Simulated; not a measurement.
**Sharvin conductance of Nb (Im-3m)**

Wanted: the ballistic conductance of Nb (Im-3m) along low-index directions, as a figure of merit for narrow wires.

Main program and level: unnamed code; plane-wave DFT, PBE, PAW files; ballistic transport by layer matching (Landauer), zero bias.

Report form: the programs' logs are mostly left out.

### Step 1. The starting structure

It takes space group Im-3m (No. 229, cubic). The conventional cell has a = 3.306 Å, b = 3.306 Å, c = 3.306 Å, α = 90.00°, β = 90.00°, γ = 90.00°. Nb has 8 Nb at 2.86 Å nearest.

### Step 2. Ground state

A single point of the primitive cell comes first: the pressure and the density of states show where the cell and the Fermi level stand, and the states by energy give velocity sums over the whole Fermi surface.

The input, input.yaml:

```yaml
crystal:
  lattice:
    - [-1.65315, 1.65315, 1.65315]
    - [1.65315, -1.65315, 1.65315]
    - [1.65315, 1.65315, -1.65315]
  atoms:
    - { symbol: Nb, position: [0.0, 0.0, 0.0] }
hamiltonian:
  xc: pbe
scf:
  occupations: { method: fermi_dirac, width: 0.1 }
kpoints:
  mp_grid: { grid: [17, 17, 17] }
output:
  states_by_energy: { minimum_broadening: 0.025 }
  dos: { projected: false, e_range: [-8, 6], de: 0.05 }
  forces: true
  stress: true
```

The run is started by

```
> dft run input.yaml --threads 8 --pin off --max-ram 14336MiB --backend cpu --events-out ev --progress --plain --runs-dir out
```

Elapsed: 14 s, on 8 threads of Arm Neoverse V2, shared host; peak memory 0.85 GiB.

Numbers from this step:

| Property | Result |
| --- | --- |
| free energy | -4552.3082 eV |
| energy at zero smearing | -4552.2835 eV |
| Fermi energy | 17.73 eV |
| pressure | 0.7095 GPa |

The density of states has structure finer than the step of the table below, so its rows give means over 0.5 eV, whole bins alone (the curve runs from -8 to 3.75 eV). Peaks (eV: height): -2.70: 1.54, -1.40: 2.68, -0.25: 2.69, 3.25: 1.76.

Cut short of the highest computed levels, where the bands run out. Density of states against energy, zero at the Fermi level; means over each step:

energy (eV), density of states (states/eV a cell) and a bar:
```
     -6.5       0.00 
     -6.0       0.00 
     -5.5       0.04 #
     -5.0       0.08 #
     -4.5       0.12 ##
     -4.0       0.18 ###
     -3.5       0.77 #############
     -3.0       1.18 ###################
     -2.5       1.46 ########################
     -2.0       0.64 ###########
     -1.5       1.83 ##############################
     -1.0       1.32 ######################
     -0.5       1.41 #######################
      0.0       1.69 ############################
      0.5       0.61 ##########
      1.0       0.46 #######
      1.5       0.55 #########
      2.0       0.92 ###############
      2.5       1.13 ##################
      3.0       1.36 ######################
      3.5       1.39 #######################
```

The pressure of 0.71 GPa shows that this functional would expand the cell, by an amount that the stiffness sets; the lattice is kept as given.

### Step 3. Current along the normal of (100)

The cell is set up so that its first two vectors span the (100) plane. A perfect crystal passes every channel, so the count of right-moving states at the Fermi level is the result. The mesh across the current, 26×26, is finer than the density's, because channels open and close sharply across the zone. Energies from -0.27 to 0.27 eV in steps of 0.036 eV cover the slope of the Fermi function at 300 K, so the program can form a conductance.

System of this step: Nb. The structure is cubic, space group Im-3m (No. 229). Conventional cell: a = 3.306 Å, b = 3.306 Å, c = 3.306 Å, α = 90.00°, β = 90.00°, γ = 90.00°. Nb has 8 Nb at 2.86 Å nearest. built on the (1 0 0) plane.

The input, input.yaml:

```yaml
crystal:
  lattice:
    - [3.3063, 0.0, 0.0]
    - [0.0, 3.3063, 0.0]
    - [0.0, 0.0, 3.3063]
  atoms:
    - { symbol: Nb, position: [0.0, 0.0, 0.0] }
    - { symbol: Nb, position: [0.5, 0.5, 0.5] }
hamiltonian:
  xc: pbe
scf:
  occupations: { method: fermi_dirac, width: 0.1 }
kpoints:
  mp_grid: { grid: [12, 12, 12] }
output:
  transmission:
    leads: [[0, 0]]
    kmesh: [26, 26]
    e_range: [-0.27, 0.27]
    de: 0.036
```

Wall time 34 s (8 threads); peak memory 0.44 GiB.

Numbers from this step:

```yaml
free_energy: -9104.6172 eV
energy_at_zero_smearing: -9104.5690 eV
cell_area: 10.93 Å²
ballistic_conductance_of_the_lead: 1.91e15 S/m²
estimated_errors_of_the_lead_s_conductance: 0, 3, 2.4 % (band edges, k-mesh, distance from neutral)
lead_conductance_per_cell: 2.694 G₀
```

Per spin. The open channels, zone mean, lead by energy, zero at the Fermi level:

```csv
energy (eV),"open channels, zone mean, lead"
-0.270,3.39
-0.234,3.32
-0.198,3.23
-0.162,3.11
-0.126,3.00
-0.090,2.89
-0.054,2.85
-0.018,2.74
0.018,2.63
0.054,2.57
0.090,2.47
0.126,2.38
0.162,2.24
0.198,2.20
0.234,2.13
0.270,1.95
```

Open channels over k1 and k2. At -0.0180 eV from the Fermi level (the log's summary may quote the solved energy on the other side of it).

Ten even steps from '0' (1.00) to '9' (5.00):
```
22222752257777777522572222
22222252559777779552522222
22222052555799975552502222
22220005555999995555000222
77200020055999995500200027
25550200002999992000020555
22225000022555552200005222
22555000222555552220005552
25555502222555552222055555
77955522225555555222255597
77779995555500055555999777
77799995555000005555999977
77799995555000005555999977
77799995555000005555999977
77779995555500055555999777
77955522225555555222255597
25555502222555552222055555
22555000222555552220005552
22225000022555552200005222
25550200002999992000020555
77200020055999995500200027
22220005555999995555000222
22222052555799975552502222
22222252559777779552522222
22222752257777777522572222
22222722227777777222272222
```
Columns: k1 (b1) from -0.5 to 0.462; rows upwards: k2 (b2) from -0.5 to 0.462.

K parallel (0, 0); listed up to 1.5 Å⁻¹. The Im kz of the slowest decaying states by energy, zero at the Fermi level:

```csv
energy (eV),decay 1 (Å⁻¹),decay 2 (Å⁻¹),decay 3 (Å⁻¹),decay 4 (Å⁻¹)
-0.270,0.374,0.486,0.503,0.972
-0.234,0.376,0.472,0.491,0.968
-0.198,0.378,0.457,0.479,0.963
-0.162,0.379,0.442,0.465,0.958
-0.126,0.381,0.426,0.451,0.954
-0.090,0.383,0.410,0.436,0.949
-0.054,0.385,0.393,0.420,0.944
-0.018,0.375,0.386,0.403,0.940
0.018,0.356,0.385,0.388,0.935
0.054,0.336,0.364,0.389,0.930
0.090,0.315,0.342,0.391,0.925
0.126,0.292,0.317,0.392,0.921
0.162,0.267,0.287,0.393,0.916
0.198,0.240,0.251,0.395,0.911
0.234,0.204,0.209,0.396,0.906
0.270,0.132,0.172,0.397,0.901
```

The program's largest error estimate for it is 3 %, from the k-mesh.

By hand: G/A = G0 N/A = 7.748×10⁻⁵ S × 2.694 / 10.93×10⁻²⁰ m² = 1.91×10¹⁵ S/m², with N the thermal mean of the channels per spin.

### Step 4. Current along the normal of (110)

The cell is set up so that its first two vectors span the (110) plane. A perfect crystal passes every channel, so the count of right-moving states at the Fermi level is the result.

This run holds the same structure in another cell (a 3.306 → 2.863 Å, b 3.306 → 2.863 Å, c 3.306 → 4.676 Å, γ 90.0 → 109.5°).

The input, input.yaml:

```yaml
crystal:
  lattice:
    - [2.8633397925, 0.0, 0.0]
    - [-0.9544465975, 2.6995826455, 0.0]
    - [0.0, 0.0, 4.6758143013]
  atoms:
    - { symbol: Nb, position: [0.0, 0.0, 0.0] }
    - { symbol: Nb, position: [0.5, 0.5, 0.5] }
hamiltonian:
  xc: pbe
scf:
  occupations: { method: fermi_dirac, width: 0.1 }
kpoints:
  mp_grid: { grid: [15, 15, 9] }
output:
  transmission:
    leads: [[0, 0]]
    kmesh: [30, 30]
    e_range: [-0.27, 0.27]
    de: 0.036
```

Run time: 49 s. Hardware: 8 threads; peak memory 0.46 GiB.

This step gave:

- free energy: -9104.6159 eV
- energy at zero smearing: -9104.5672 eV
- cell area: 7.730 Å²
- ballistic conductance of the lead: 1.83e15 S/m²
- estimated errors of the lead's conductance: 0, 4.2, 1.8 % (band edges, k-mesh, distance from neutral)
- lead conductance per cell: 1.829 G₀

Per spin. The open channels, zone mean, lead by energy, zero at the Fermi level:

```csv
energy (eV),"open channels, zone mean, lead"
-0.270,2.17
-0.234,2.25
-0.198,2.20
-0.162,2.15
-0.126,2.11
-0.090,1.95
-0.054,1.92
-0.018,1.85
0.018,1.80
0.054,1.78
0.090,1.72
0.126,1.65
0.162,1.61
0.198,1.50
0.234,1.43
0.270,1.34
```

Open channels over k1 and k2. At -0.0180 eV from the Fermi level (the log's summary may quote the solved energy on the other side of it).

Values, 12 rows by 16 columns, each cell a mean:
```
2.00 2.00 2.00 1.73 1.20 1.36 2.00 2.00 2.00 2.00 2.31 2.39 1.20 2.00 2.00 2.00
2.00 2.00 2.00 1.73 1.20 1.15 0.93 2.00 2.00 2.00 2.87 2.47 1.04 1.52 2.00 2.00
1.40 1.40 1.40 1.29 1.00 1.67 0.80 0.43 0.80 0.88 1.69 1.16 1.00 1.00 1.24 1.40
2.01 1.05 1.27 1.48 1.72 2.92 2.69 2.00 2.19 2.27 2.12 1.37 1.16 2.33 2.60 2.39
2.00 2.00 1.04 0.72 1.24 3.16 3.16 3.00 3.00 3.00 3.00 2.09 0.91 2.40 2.37 2.00
2.00 2.00 2.00 1.25 0.60 2.47 3.00 3.00 3.00 3.00 2.87 2.01 0.40 2.00 2.00 2.00
2.00 2.00 2.00 1.47 0.63 2.87 3.00 3.00 3.00 3.00 2.80 1.97 0.16 1.39 2.00 2.00
2.00 2.53 2.80 2.27 1.19 2.52 3.00 3.00 2.60 2.92 3.33 2.77 1.60 1.01 0.88 1.63
1.80 1.80 1.80 1.16 1.00 1.27 1.47 1.01 1.20 1.04 2.40 1.92 1.00 1.27 1.40 1.40
1.80 1.80 1.32 1.00 1.16 2.33 2.00 1.60 1.60 0.53 1.31 1.41 1.16 1.80 1.80 1.80
2.00 2.00 2.00 1.52 1.40 2.97 2.32 2.00 2.00 2.00 0.91 1.33 1.20 2.00 2.00 2.00
2.00 2.00 2.00 1.73 1.40 2.44 2.00 2.00 2.00 2.00 1.87 1.87 1.20 2.00 2.00 2.00
```
Columns: k1 (b1) from -0.5 to 0.467; rows upwards: k2 (b2) from -0.5 to 0.467.

K parallel (0, 0); listed up to 1.5 Å⁻¹. The Im kz of the slowest decaying states by energy, zero at the Fermi level:

```csv
energy (eV),decay 1 (Å⁻¹),decay 2 (Å⁻¹),decay 3 (Å⁻¹),decay 4 (Å⁻¹)
-0.270,0.134,0.333,0.727,1.15
-0.234,0.118,0.323,0.716,1.15
-0.198,0.0993,0.313,0.704,1.15
-0.162,0.0741,0.303,0.693,1.14
-0.126,0.0301,0.292,0.680,1.14
-0.090,0.281,0.667,1.14,-
-0.054,0.269,0.654,1.13,-
-0.018,0.257,0.640,1.13,-
0.018,0.244,0.625,1.12,-
0.054,0.230,0.610,1.12,-
0.090,0.216,0.593,1.12,-
0.126,0.200,0.576,1.11,-
0.162,0.183,0.556,1.11,-
0.198,0.165,0.535,1.10,-
0.234,0.143,0.511,1.10,-
0.270,0.118,0.483,1.09,-
```

The ballistic conductance of the lead is 1.8e15 S/m², 4.0 % under the 1.9e15 S/m² of the last finished run, within the error estimates, leads' steps apart, of 3 and 4.2 %.

### Step 5. Current along the normal of (111)

The cell is set up so that its first two vectors span the (111) plane. A perfect crystal passes every channel, so the count of right-moving states at the Fermi level is the result.

System of this step: Nb. Symmetry: Im-3m, No. 229, cubic system. Conventional cell: a = 3.306 Å, b = 3.306 Å, c = 3.306 Å, α = 90.00°, β = 90.00°, γ = 90.00°. Nearest to Nb lie 8 Nb at 2.86 Å. built on the (1 1 1) plane.

The input, input.yaml:

```yaml
crystal:
  lattice:
    - [4.6758143013, 0.0, 0.0]
    - [-2.3379071506, 4.0493739683, 0.0]
    - [0.0, 0.0, 2.8633397925]
  atoms:
    - { symbol: Nb, position: [0.0, 0.0, 0.0] }
    - { symbol: Nb, position: [0.3333333333, 0.6666666667, 0.3333333333] }
    - { symbol: Nb, position: [0.6666666667, 0.3333333333, 0.6666666667] }
hamiltonian:
  xc: pbe
scf:
  occupations: { method: fermi_dirac, width: 0.1 }
kpoints:
  mp_grid: { grid: [10, 10, 14] }
output:
  transmission:
    leads: [[0, 0]]
    kmesh: [20, 20]
    e_range: [-0.27, 0.27]
    de: 0.036
```

The job ended after 92 s (8 threads; peak memory 0.68 GiB).

This step gave:

| Quantity | Value |
| --- | --- |
| free energy | -13656.9232 eV |
| energy at zero smearing | -13656.8492 eV |
| Fermi energy | 17.72 eV |
| cell area | 18.93 Å² |
| ballistic conductance of the lead | 1.84e15 S/m² |
| estimated errors of the lead's conductance | 0, 2.8, 2.2 % (band edges, k-mesh, distance from neutral) |
| lead conductance per cell | 4.497 G₀ |

Per spin. The open channels, zone mean, lead by energy, zero at the Fermi level:

```csv
energy (eV),"open channels, zone mean, lead"
-0.270,5.44
-0.234,5.45
-0.198,5.44
-0.162,5.23
-0.126,5.09
-0.090,4.93
-0.054,4.78
-0.018,4.57
0.018,4.37
0.054,4.30
0.090,4.13
0.126,4.04
0.162,3.85
0.198,3.71
0.234,3.58
0.270,3.31
```

Open channels over k1 and k2. At -0.0180 eV from the Fermi level (the log's summary may quote the solved energy on the other side of it).

Ten even steps from '_' (3.00) to '@' (6.00):
```
----------****--------------**----**----
----******@@**@@******--------@@__@@----
----********@@@@********----**@@____@@**
----**********@@**********------______--
****@@********@@@@********@@****--@@@@--
--****@@********__********@@****--**--**
----@@@@@@@@****____****@@@@@@@@--------
----******@@______________@@******------
----**********____________**********----
----************__________************--
------**********____________**********--
--------******@@______________@@******--
----------@@@@@@@@****____****@@@@@@@@--
--**--**--****@@********__********@@****
**--@@@@--****@@********@@@@********@@**
----______------**********@@**********--
--**@@____@@**----********@@@@********--
------@@__@@--------******@@**@@******--
------**----**--------------****--------
----------**------------------**--------
```
Columns: k1 (b1) from -0.5 to 0.45; rows upwards: k2 (b2) from -0.5 to 0.45.

K parallel (0, 0); listed up to 1.5 Å⁻¹. Im kz of the slowest decaying states against energy, zero at the Fermi level:

```csv
energy (eV),decay 1 (Å⁻¹),decay 2 (Å⁻¹),decay 3 (Å⁻¹),decay 4 (Å⁻¹)
-0.270,0.232,0.311,0.328,0.995
-0.234,0.239,0.302,0.338,0.986
-0.198,0.246,0.292,0.348,0.978
-0.162,0.252,0.282,0.357,0.969
-0.126,0.259,0.272,0.366,0.960
-0.090,0.261,0.265,0.374,0.952
-0.054,0.250,0.271,0.383,0.942
-0.018,0.239,0.276,0.390,0.933
0.018,0.227,0.282,0.398,0.924
0.054,0.214,0.287,0.405,0.914
0.090,0.200,0.292,0.412,0.904
0.126,0.186,0.297,0.419,0.894
0.162,0.170,0.302,0.425,0.883
0.198,0.153,0.307,0.431,0.872
0.234,0.133,0.311,0.437,0.861
0.270,0.110,0.315,0.443,0.850
```

The ballistic conductance of the lead is 1.8e15 S/m², 0.35 % over the 1.8e15 S/m² of the last finished run, within the error estimates, leads' steps apart, of 4.2 and 2.8 %.

### Step 6. Figures of merit

This step: plane-wave DFT, PBE, PAW files; ballistic transport by layer matching (Landauer), zero bias; Drude sums at 300 K from the states by energy.

Numbers from this step:

```
neutral level                                   : -0.01968 eV from the run's Fermi level
DOS at the Fermi level                          : 1.482 states/eV a cell
DOS at the Fermi level per atom                 : 1.482 states/eV an atom
plasma energies                                 : 9.105, 9.105, 9.105 eV
r.m.s. Fermi speed                              : 621884 m/s
resistivity × relaxation time, principal values : 5.90e-22, 5.90e-22, 5.90e-22 Ω m s
resistivity × relaxation time                   : 5.90e-22 Ω m s
```

Conductivity over relaxation time, 300 K, Cartesian axes of the cell (S/(m s)):

```
1694080000000000000000                  -3829                   3829
                 -3829 1694080000000000000000                   3829
                  3829                   3829 1694080000000000000000
```

The density of states, thermal kernel of 300 K by energy, zero at the neutral level; read off at these points:

```csv
energy (eV),"density of states, thermal kernel of 300 K (states/eV a cell)"
-1.50,1.93
-1.40,2.38
-1.35,2.47
-1.25,1.99
-1.20,1.75
-1.10,1.45
-1.00,1.27
-0.95,1.21
-0.85,1.14
-0.75,1.13
-0.70,1.15
-0.60,1.18
-0.55,1.22
-0.45,1.43
-0.35,1.86
-0.30,2.12
-0.25,2.24
-0.20,2.19
-0.10,1.82
-0.05,1.63
0.00,1.48
0.05,1.37
0.10,1.29
0.20,1.16
0.30,1.01
0.35,0.829
0.45,0.603
0.55,0.549
0.60,0.532
0.70,0.505
0.75,0.495
0.85,0.479
0.95,0.471
1.00,0.468
1.10,0.468
1.20,0.473
1.25,0.478
1.35,0.492
1.40,0.502
1.50,0.529
```

Table of squared plasma energy, xx = yy = zz by chemical potential, zero at the neutral level:

```csv
chemical potential (eV),"squared plasma energy, xx = yy = zz (eV²)"
-1.50,36.5
-1.40,42.2
-1.35,43.9
-1.25,46.0
-1.20,46.4
-1.10,46.8
-1.00,46.8
-0.95,46.8
-0.85,47.1
-0.75,48.0
-0.70,48.8
-0.60,50.2
-0.55,51.0
-0.45,58.0
-0.35,69.8
-0.30,75.1
-0.20,82.7
-0.10,84.5
-0.05,84.0
0.00,82.9
0.05,81.4
0.10,79.6
0.20,75.1
0.30,69.5
0.35,66.9
0.45,63.1
0.55,60.4
0.60,59.2
0.70,57.1
0.75,56.2
0.85,54.7
0.95,53.5
1.00,53.1
1.10,52.4
1.20,52.0
1.25,52.0
1.35,52.0
1.40,52.1
1.50,52.6
```

The last column is rho x lambda for a spherical Fermi surface alone. Sharvin, by row:

```csv
run,G per area (S/m²),0.75 / (G per area) (Ω m²)
hkl100,1.91e15,3.93e-16
hkl110,1.83e15,4.09e-16
hkl111,1.84e15,4.08e-16
```

[end of part 1 of 2]

[Logs are printed without paths, hosts, clocks, repeated set-up lines and the standing remarks that a program may print on its own settings, such as how far it seeks lower states.]

[Hosts, paths, dates, database ids (printed as entryN), source tags and the programs' standing remarks are cut or masked in the printed files.]
